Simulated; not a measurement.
# Lattice dynamics of SrVO3 (Pm-3m), part 3 of 4

Wanted: phonon frequencies of SrVO3 (Pm-3m) and what follows from them.

DFT PBEsol, scalar-relativistic, plane waves, PAW; PAW set soft_1.

So far. Step 3 (Relaxing to small forces for the phonons): The forces vanish by symmetry and the pressure is -0.004 GPa, within the tolerances set. The cell now holds 11.06 Å³/atom. Step 4 (Zone-centre response): Before it was imposed, the acoustic sum rule was missed by 1.0e-4 eV/Å². Small misses are needed for a sound result but don't prove that mesh and cutoff are converged. The lowest optical mode is real, 161 cm⁻¹. The relaxed cell has a = 3.810 Å (conventional setting).

## 5. Response at finite wavevector

Stability and thermal properties need the whole zone. Linear response on a 4×4×4 q mesh gives force constants as far as a supercell of that size would.

input.yaml

```yaml
crystal:
  lattice:
    - [3.8102509099, 0.0, 0.0]
    - [0.0, 3.8102509099, 0.0]
    - [0.0, 0.0, 3.8102509099]
  atoms:
    - { symbol: Sr, position: [0.5, 0.5, 0.5] }
    - { symbol: V, position: [0.0, 0.0, 0.0] }
    - { symbol: O, position: [0.5, 0.0, 0.0] }
    - { symbol: O, position: [0.0, 0.5, 0.0] }
    - { symbol: O, position: [0.0, 0.0, 0.5] }
kpoints:
  mp_grid: { grid: [12, 12, 12] }
hamiltonian:
  xc: pbesol
  pseudopotentials: { kind: paw, paw: { folder: soft_1 }, xc_functional: pbe }
scf:
  occupations: { method: gaussian, width: 0.15 }
output:
  eigenvalues: true
phonons:
  method: dfpt
  qmesh: [4, 4, 4]
  temperatures: { t_max: 1000, t_step: 50 }
  qpath:
    path:
      - [[0.0, 0.0, 0.0], [0.0, 0.5, 0.0], [0.5, 0.5, 0.0], [0.0, 0.0, 0.0], [0.5, 0.5, 0.5], [0.0, 0.5, 0.0]]
      - [[0.5, 0.5, 0.5], [0.5, 0.5, 0.0]]
    npoints: 10
```

Launch:

```sh
> dft run input.yaml --threads 4 --pin off --max-ram 10240MiB --backend cpu --events-out ev --progress --plain --runs-dir out
```

Numbers of over 12 decimals in the logs are rounded to 6 here.

Log:

```text
[...]
Crystal: 5 atoms, lattice volume = 55.317 Å³
Basis set: ecut = 420 eV, 1045 PW (Γ), exchange–correlation on 54×54×54 points (8 copies of the dense FFT grid, shifted against one another)
Bands: 26, of which v1, the nominal top of the filled ones, is band 21 counted from 1 (20 counted from 0)
Symmetry: 48 space group operations
k-points: 84 of 1728
[...]
SCF iter   1: F=—  HF=-8067.010867 eV  |F-HF|=—  |Δ(HF+E_count)|=         —  Δρ=5.41e-2  dr2=1.32e0  ethr=3.10e-3  ⟨swp⟩=7.0  Hψ=10875  notcnv=0
[...]
SCF iter  11: F=-8066.754985 eV  HF=-8066.754985 eV  |F-HF|=4.55e-12  |Δ(HF+E_count)|=  1.41e-10  Δρ=1.44e-7  dr2=8.31e-12  ethr=1.00e-12  ⟨swp⟩=10.2  Hψ=13998  notcnv=0
[...]
SCF 1 converged in 11 iterations: F = -8066.754985 eV  dr2 = 8.31e-12
[...]
phonons: the bands overlap, so this run is a metal and interpolates without the dipole-dipole term. If the crystal is really an insulator or semiconductor, its LO-TO splitting is missing
NSCF: frozen V_eff on 84 k-points
[...]
DFPT response loops at q = (0, 0, 0) (fractional): preconditioner auto → Kerker (q_TF=auto, 2.595 Å⁻¹) (partly filled bands, converged f_vac=0.000); β = 1.00, the filter's whole step (`scf.mixing.beta` (0.50) is not read by the response loops under this deck's `scf.mixing.preconditioner`; to damp them name `kerker` or `kerker_dos`, under which they read `scf.mixing.beta`, and type it under 1.00, their step now; both keys bind the ground state too); Broyden in place of MSR1
[...]
SCF converged after 11 iterations
Free energy (F): -8066.754985 eV
[...]
Internal energy: -8066.741842 eV  (E = F + TS)
E sigma→0 (E₀):  -8066.748413 eV
Entropy (-TS):   -0.013144 eV (-2.629 meV/atom)
Fermi energy:    12.837160 eV
[...]
--- Band table (eV; the first three rows and the last of 84) ---
  k-point 0: bands = [... 17 lower, 10.3371, 10.3371, 10.3371, 11.7988, 11.7988, 11.7988, 14.1978, 14.1978, ... 1 higher]
  k-point 1: bands = [... 17 lower, 10.0845, 10.2640, 10.2640, 11.8076, 12.0060, 12.0060, 14.2004, 14.4525, ... 1 higher]
  k-point 2: bands = [... 17 lower, 9.5246, 10.1391, 10.1391, 11.8316, 12.4663, 12.4663, 14.2063, 15.0212, ... 1 higher]
  k-point 83: bands = [... 17 lower, 10.6994, 10.6994, 10.6994, 14.4400, 14.4400, 14.4400, 18.0105, 18.0105, ... 1 higher]
--- Phonons (Γ-DFPT): 4 representative perturbations + reference (Σ response iterations 12) ---
  ASR residual: 1.018e-4 → 0.000e0 eV/Å²; symmetrization residual: 2.900e-6 eV/Å²
  ASR residual per site (eV/Å²): 1.02e-4 6.56e-7 5.59e-5 5.59e-5 5.59e-5
[...]
--- Phonons (arbitrary-q DFPT): 10 irreducible q on the 4×4×4 mesh ---
  q = [0.0000, 0.0000, 0.0000] (star 1, of the zone-centre solve; hermiticity 3.85e-7, symmetrization 1.10e-12): -0.00 -0.00 0.00 161.29 161.29 161.29 339.41 339.41 339.41 361.13 361.13 361.13 573.51 573.51 573.51
  q = [0.0000, 0.0000, 0.2500] (star 6, 9 solved perturbations in 4536 linear systems a pass and spin channel, the states on 588 of 1728 k-point pairs; hermiticity 2.66e-7, symmetrization 2.42e-13): 86.27 86.27 132.95 167.72 167.72 226.66 341.43 341.43 353.10 353.10 353.40 470.52 560.35 560.35 608.37
[...]
q = [0.0000, 0.2500, -0.5000] (star 12, 15 solved perturbations on 588 of 1728 k-point pairs; hermiticity 1.94e-7, symmetrization 5.86e-15): 114.60 115.45 133.32 190.37 217.55 255.56 303.06 345.81 358.65 415.93 427.44 526.58 526.90 557.06 660.73
[...]
sum rule: each row above includes the acoustic sum rule's correction from the zone centre's row sums; it moved no ω² by more than (0.97 cm⁻¹)²
  mesh force constants: q→R imaginary residual 1.69e-18; ASR residual 1.018e-4 → 0.000e0 eV/Å²; symmetrization residual 2.132e-14 eV/Å²
  interpolated dispersion: 62 rows × 15 modes
  density of states and harmonic sums: on the 16×16×16 q-mesh, interpolated from the force constants of a 4×4×4 supercell (no non-analytic term)
  largest difference from the sums on the solved wave vectors: F 1.03e-2 eV, S 1.42e-5 and C_V 3.98e-6 eV/K
  zero-point energy: 0.317406 eV/cell   skipped modes (ω ≤ 0): 3   left out of the sums: 4.88e-5 of the cell's modes: C_V's classical limit lies that fraction below 3 k_B per atom; for a crystal, a wire or a layer, F and S can be off by more, and a phonons.interpolated_qmesh denser along its periods is the remedy for the sampling
```

Elapsed: 26 min, on 4 threads of Arm Neoverse V2, shared host; peak memory 5.8 GiB.

This step gave:

* sum-rule residual before enforcement: 1.02e-4 eV/Å²
* lowest frequency on the path: 0 cm⁻¹
* highest frequency on the path or at a solved wavevector: 761.5 cm⁻¹
* mean frequency: 341.3 cm⁻¹
* Debye temperature (second moment): 710 K
* logarithmic mean frequency: 292.8 cm⁻¹
* lowest mode on the q mesh (acoustic modes at Γ apart): 86.27 cm⁻¹
* zero-point energy per atom: 63.48 meV
* heat capacity at 300 K: 19.55 J/(mol atoms K)
* vibrational entropy at 300 K: 19.54 J/(mol atoms K)

Frequencies (cm⁻¹) solved at each irreducible wavevector; negative means imaginary. Frequencies by wavevector, by row:

```
q in reciprocal lattice units  star  mode 1  mode 2  mode 3  mode 4  mode 13  mode 14  mode 15
                        0 0 0     1       0       0       0   161.3    573.5    573.5    573.5
                     0 0 0.25     6    86.3    86.3   132.9   167.7    560.4    560.4    608.4
                     0 0 -0.5     3   115.4   115.4   165.7   165.7    543.9    543.9    608.9
                  0 0.25 0.25    12    99.4   105.4   138.4   185.5    545.8    572.3    632.9
                  0 0.25 -0.5    12   114.6   115.5   133.3   190.4    526.9    557.1    660.7
                  0 -0.5 -0.5     3     114   120.1   120.1   136.5    503.3    546.5    696.2
               0.25 0.25 0.25     8   115.6   115.6     123   209.3      567      567    655.8
               0.25 0.25 -0.5    12     116   128.9   131.4   213.7    557.4      568    692.1
               0.25 -0.5 -0.5     6   129.5   130.8   133.9   133.9    567.6    569.6    727.9
               -0.5 -0.5 -0.5     1   123.2   123.2   123.2   145.7    587.3    587.3    761.5
```

Interpolated from a 4×4×4 q mesh. Phonon branches along the path, in cm⁻¹:

```
    point  branch 1  branch 2  branch 3  branch 4  branch 12  branch 13  branch 14  branch 15
        Γ         0         0         0       161        361        574        574        574
  halfway        86        86       133       168        470        560        560        608
        X       115       115       166       166        543        544        544        609
  halfway       115       116       133       190        527        527        557        661
        M       114       120       120       136        491        503        546        696
  halfway        99       105       138       186        483        546        572        633
        Γ         0         0         0       161        361        574        574        574
  halfway       116       116       123       209        483        567        567        656
        R       123       123       123       146        470        587        587        761
  halfway       116       129       131       214        512        557        568        692
        X       115       115       166       166        543        544        544        609
jump to R       123       123       123       146        470        587        587        761
  halfway       130       131       134       134        481        568        570        728
        M       114       120       120       136        491        503        546        696
```

Tetrahedra on a 16×16×16 mesh, mean over bins of 10 cm-1. Interpolated from a 4×4×4 q mesh. The phonon density of states by wavenumber; read off at these points:

```
wavenumber (cm⁻¹)  phonon density of states (1/cm⁻¹/cell)
                5                                  1.0e-5
               25                                  1.7e-4
               45                                  8.8e-4
               65                                 0.00257
               85                                 0.00725
              105                                  0.0328
              115                                  0.0874
              125                                  0.0737
              145                                  0.0183
              165                                  0.0137
              185                                  0.0293
              215                                  0.0406
              235                                  0.0140
              255                                  0.0229
              275                                  0.0250
              295                                  0.0210
              315                                 0.00964
              335                                 0.00658
              355                                  0.0798
              375                                  0.0354
              395                                  0.0247
              415                                  0.0187
              435                                  0.0207
              455                                  0.0228
              475                                 0.00844
              495                                  0.0210
              515                                  0.0173
              535                                  0.0180
              555                                  0.0517
              565                                  0.0684
              585                                 0.00611
              605                                 0.00398
              625                                 0.00894
              645                                  0.0078
              665                                 0.00785
              685                                 0.00852
              705                                 0.00526
              725                                 0.00299
              745                                 0.00171
              765                                  2.0e-5
```

The partial phonon density of states has structure finer than the step of the table below, so its rows give means over 20 cm⁻¹, whole bins alone (the curve runs from -10 to 792 cm⁻¹). Peaks (cm⁻¹: height): O 207.0: 0.0270, 353.3: 0.0531, 560.2: 0.0598; Sr 116.1: 0.0696; V 126.2: 0.00415, 207.0: 0.0157, 353.3: 0.0214, 504.7: 0.00592.

Phonopy on the run's constants, 15x15x15 mesh, Gaussian sigma 5.7 cm-1. Interpolated from a 4×4×4 q mesh. Partial phonon density of states against wavenumber; means over each step; values in 1/cm⁻¹/cell:

```
wavenumber (cm⁻¹)        O       Sr        V
                0   1.0e-5   2.0e-5   1.0e-5
               20   3.9e-5   7.7e-5   3.9e-5
               40   1.7e-4   4.0e-4   1.8e-4
               60   4.1e-4  0.00132   4.9e-4
               80   7.8e-4  0.00435  0.00104
              100  0.00139   0.0254  0.00238
              120  0.00233   0.0657  0.00369
              140  0.00467   0.0351  0.00235
              160  0.00714  0.00396  0.00241
              180   0.0141  0.00360  0.00967
              200   0.0186  0.00306   0.0147
              220   0.0166  0.00207  0.00995
              240   0.0116   8.2e-4  0.00715
              260   0.0107   9.2e-4  0.00759
              280   0.0122   9.1e-4  0.00800
              300   0.0106   4.3e-4  0.00455
              320  0.00672   1.5e-4  0.00324
              340   0.0246   7.5e-5  0.00753
              360   0.0407   3.0e-4   0.0174
              380   0.0195   3.4e-4   0.0132
              400   0.0146   1.5e-4  0.00747
              420   0.0151   1.1e-4  0.00378
              440   0.0166   1.4e-4  0.00452
              460   0.0164   1.6e-4  0.00460
              480   0.0105   8.6e-5  0.00315
              500   0.0151   1.3e-4  0.00473
              520   0.0133   8.1e-5  0.00400
              540   0.0233   1.2e-5  0.00156
              560   0.0529   7.5e-6   2.3e-4
              580   0.0202   7.5e-8   7.4e-5
              600  0.00428   1.1e-6   1.0e-5
              620  0.00844   9.9e-6   2.5e-5
              640  0.00781   1.0e-5   4.3e-5
              660  0.00759   1.0e-5   5.0e-5
              680  0.00811   1.8e-6   4.7e-5
              700  0.00665        0   2.9e-5
              720  0.00350        0   1.7e-5
              740  0.00205        0   9.2e-6
              760   6.3e-4        0   4.7e-7
              780   9.3e-6        0        0
```

Harmonic thermodynamic functions per atom, from the density of states. Interpolated from a 4×4×4 q mesh. Thermodynamic functions, by row:

```
T (K)  F_vib (meV/atom)  S (J/mol-atom/K)  C_V (J/mol-atom/K)
    0             63.48                 0                   0
   50             63.37             0.935               2.621
  100             62.05              4.37                7.79
  200             53.35             12.38               15.53
  300             36.71             19.54               19.55
  400             13.29             25.47               21.57
  500            -15.75             30.41               22.67
  600            -49.49             34.61               23.32
  700            -87.28             38.23               23.73
  800            -128.6             41.42                  24
  900              -173             44.26               24.19
 1000            -220.2             46.82               24.33
```

Harmonic mean-square displacement, third of the trace. Interpolated from a 4×4×4 q mesh. Mean square displacements, by row:

```
T (K)  Sr1 U_eq (Å²)  V2 U_eq (Å²)  O3 U_eq (Å²)  O4 U_eq (Å²)  O5 U_eq (Å²)
    0        0.00157       0.00128       0.00299       0.00299       0.00299
  100        0.00232       0.00151       0.00325       0.00325       0.00325
  300         0.0058       0.00293       0.00538       0.00538       0.00538
  600        0.01138       0.00547        0.0096        0.0096        0.0096
```

Symmetry leaves 10 wavevectors to solve. The lowest mode among them, the acoustic zeros apart, lies at q = (0, 0, 0.25) and is real, 86.3 cm⁻¹.

## 6. Another isotope, element O, natural mass 15.999 amu

An isotope changes the mass and not the force constants, so no new electronic calculation is needed; the shifts show which modes move this element.

(Part 3 of 4 ends here.)

[Logs are printed without paths, hosts, clocks, repeated set-up lines and the standing remarks that a program may print on its own settings, such as how far it seeks lower states.]

[Hosts, paths, dates, database ids (printed as entryN), source tags and the programs' standing remarks are cut or masked in the printed files.]
